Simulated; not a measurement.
# V_Ti (−4) in a 96-atom cell of TiO2 (Pbcn), part 2 of 2

How does the lattice of TiO2 (Pbcn) respond to V_Ti at charge −4, and which states lie at the filling edge? The model is a cell of 96 host atoms with 1 Ti taken out.

Plane-wave PAW DFT, r2SCAN; relaxation and single points of a defect supercell at fixed charge in a uniform background.

So far: Set-up; Geometry, r2SCAN.

## Step 3: Single point

Level of this step: plane-wave PAW DFT, r2SCAN; single point of a charged defect supercell on the structure relaxed with r2SCAN; PAW set soft_1.

Defect states can disperse in a cell of this size, so the energy is taken again at a 2×2×2 shifted mesh, on the relaxed structure. This run also reports how far each state near the gap is spread.

The sampling is now a 2×2×2 shifted mesh.

File qm4.point/input.yaml:

```yaml
crystal:
  checkpoint: "../qm4.relax.run"
  host: checkpoint
total_charge: -4
basis:
  ecutwfc: 500
  xc_grid: 2
hamiltonian:
  xc: r2scan
  pseudopotentials: { kind: paw, paw: { folder: soft_1 } }
kpoints:
  mp_grid: { grid: [2, 2, 2], shift: [0.5, 0.5, 0.5] }
scf:
  occupations: { method: fermi_dirac, width: 0.01 }
  max_iter: 80
output:
  forces: true
  eigenvalues: true
  charged_corrections:
    epsilon: [8.12, 6.56, 7.66]
    static_epsilon: [96.87, 32.6, 88.34]
    defect_position: [0.5, 0.412091, 0.625]
  eigenstates: { localisation: true }
  populations: true
checkpoint:
  read: "../qm4.relax.run"
  write: "../qm4.point.run"
  compress: false
  write_wavefunctions: false
  write_every: 100000
```

Command:

```
$ dft run input.yaml --threads 32 --pin off --max-ram 56524MiB --backend cuda --events-out ev --progress --plain --runs-dir out --max-vram 78GiB
```

Numbers of over 12 decimals in the logs are rounded to 6 here.

The program printed:

```text
[...]
crystal.checkpoint: the structure is that of <dir>, a `relax` run, at its step 7: its result, under r2scan at a charge of -4 e; 95 atoms read, 0 with a starting moment; crystal.structure_sha256 for this input is
[...]
Crystal: 95 atoms, lattice volume = 981.528 Å³
Basis set: ecut = 500 eV, 24899 PW (Γ), exchange–correlation on 144×162×144 points (8 copies of the dense FFT grid, shifted against one another)
Bands: 475, of which v1, the nominal top of the filled ones, is band 380 counted from 1 (379 counted from 0)
Symmetry: 1 space group operations
[...]
k-points: 4 of 8 (time reversal used)
[...]
Stability of the state it starts from, as read at its close in the unpolarized treatment: not read negative (Ritz values of 1 − χ₀K, real part plus size of imaginary part, from 1.0 to 1.3, by its mixing steps under no symmetry)
[...]
iter 1 solved again at ethr=1.32e-7 eV; its pass at ethr=3.10e-3 eV (dr2=1.00e-3 eV) is discarded
[...]
SCF iter   6: F=-114127.556270 eV  HF=-114127.556270 eV  |F-HF|=3.61e-8  |Δ(HF+E_count)|=   1.21e-8  Δρ=2.14e-6  dr2=5.44e-8  dr2_τ=4.28e-9  ethr=1.32e-11  ⟨swp⟩=3.5  Hψ=4938  notcnv=0
SCF 1 converged in 6 iterations: F = -114127.556270 eV  dr2 = 5.44e-8
[...]
SCF converged after 6 iterations
Free energy (F): -114127.556270 eV
[...]
--- Löwdin populations: 95 sites ---
  site symbol       q [e]
     0     Ti     10.5753
     1     Ti     10.5564
  [... 14 atoms left out ...]
    16      O      6.5849
  [... 1 atom left out ...]
    18      O      6.5987
  [... 1 atom left out ...]
    20      O      6.7207
  [... 25 atoms left out ...]
    46      O      6.6068
  [... 6 atoms left out ...]
    53      O      6.5989
  [... 5 atoms left out ...]
    59      O      6.7204
  [... 6 atoms left out ...]
    66      O      6.5847
  [... 7 atoms left out ...]
    74     Ti     10.5434
  [... 11 atoms left out ...]
    86     Ti     10.5432
  [... 5 atoms left out ...]
    92      O      6.6067
  [... 2 atoms left out ...]
  spilling = 0.003330 (of n_electrons = 760.000000)
```

It took 3.7 s on 1 × NVIDIA GB200 with 32 threads of Arm Neoverse V2, shared host; peak memory 2.7 GiB.

Under r2SCAN at a 2×2×2 shifted mesh the largest force component on this structure is 0.02 eV/Å.

States next to the filling edge at the first k-point, on the run's own zero (eigenstates.tsv). The participation number counts the atoms that a state is spread over, of 95; bands count from 0.

| spin | band | energy (eV) | occupation | participation | largest share on | share |
| --- | --- | --- | --- | --- | --- | --- |
| both | 374 | 8.032 | 2.00 | 37.2 | O70 | 0.08 |
| both | 375 | 8.053 | 2.00 | 37.0 | O64 | 0.07 |
| both | 376 | 8.079 | 2.00 | 41.7 | O95 | 0.05 |
| both | 377 | 8.103 | 2.00 | 45.8 | O35 | 0.05 |
| both | 378 | 8.137 | 2.00 | 26.8 | O35 | 0.09 |
| both | 379 | 8.219 | 2.00 | 42.7 | O66 | 0.04 |
| both | 380 | 11.372 | 0.00 | 22.0 | Ti26 | 0.09 |
| both | 381 | 11.398 | 0.00 | 21.0 | Ti72 | 0.12 |
| both | 382 | 11.421 | 0.00 | 27.0 | Ti85 | 0.08 |
| both | 383 | 11.454 | 0.00 | 27.2 | Ti63 | 0.08 |
| both | 384 | 11.463 | 0.00 | 28.1 | Ti73 | 0.07 |

Under r2SCAN at the first k-point of a 2×2×2 shifted mesh, the highest filled state is spread over 43 of 95 atoms, and the lowest empty one, 3.15 eV above it, is spread over 22 of 95 atoms.

Valence electrons by atom (Löwdin), nearest atoms first, with the excess over far atoms of the same element, which can also hold differences between inequivalent host sites (the log counts sites from 0):

| atom | distance from the centre (Å) | electrons | excess |
| --- | --- | --- | --- |
| O17 | 2.02 | 6.585 | -0.153 |
| O67 | 2.02 | 6.585 | -0.153 |
| O19 | 2.14 | 6.599 | -0.139 |
| O54 | 2.14 | 6.599 | -0.139 |
| O47 | 2.24 | 6.607 | -0.131 |
| O93 | 2.24 | 6.607 | -0.131 |
| Ti87 | 2.92 | 10.543 | -0.008 |
| Ti75 | 2.92 | 10.543 | -0.007 |

From the caveats of place-levels on the r2SCAN run of this state at a 2×2×2 shifted mesh, each cut to its opening words:

- charge −4: it parts from the run at its places by a charge that spreads by about 4.7 Å along one vector (1.7 Å or more is wide), by its potential at epsilon [8.12, 6.56, [...]
- charge −4: its displacements don't fall off away from the defect: farther atoms stand 0.053 Å off the host's places

## Step 4: What came out

```yaml
charge: −4
total_moment: none, the run has no spin polarisation
energy_gained_in_the_first_finished_relaxation_of_this_state_as_set_up: 6.25 eV, from the randomly displaced start
largest_displacement_from_the_ideal_sites: 0.21 Å
atoms_nearest_to_the_centre: O 2.02, O 2.02, O 2.14, O 2.14, O 2.24, O 2.24 Å
highest_filled_state_at_the_first_k_point: spread over 43 of 95 atoms
lowest_empty_state_at_the_first_k_point: 3.15 eV above it, spread over 22 of 95 atoms
```

What this shows: At charge −4 the cell relaxes by 6.25 eV from its start (a figure that depends in part on that start) in its first finished relaxation; after the last one (r2SCAN) atoms stand up to 0.21 Å from the ideal sites; at the first k-point the highest filled state is spread over 43 of 95 atoms and the lowest empty one lies 3.15 eV above it. place-levels (r2SCAN) holds charge −4 at 0 μB, and puts (−3/−4) at -0.12 eV (no change of the lowest state) above the valence top, with a gap of 3.05 eV. The energy fell by 6.248 eV from the randomly displaced start; against the sites as typed, Ti87 ends farthest off, by 0.21 Å, once the mean shift is taken out. Against a neutral run at the same places, place-levels reads the difference in charge as wide (4.73 Å where it is widest against the cell, wide from 1.70 Å); the carrier so read can be that of either run. What this leaves open: r2SCAN makes the gap too small and tends to spread out bound carriers.

[Logs are printed without paths, hosts, clocks, repeated set-up lines and the standing remarks that a program may print on its own settings, such as how far it seeks lower states.]

[Hosts, paths, dates, database ids (printed as entryN), source tags and the programs' standing remarks are cut or masked in the printed files.]

[A defect's name tells the site on which it was built; relaxed atoms can leave that site.]

[For some hosts the program warned that the k-mesh of the response run may be too coarse for force constants and the static dielectric constant; such warnings are not shown here.]
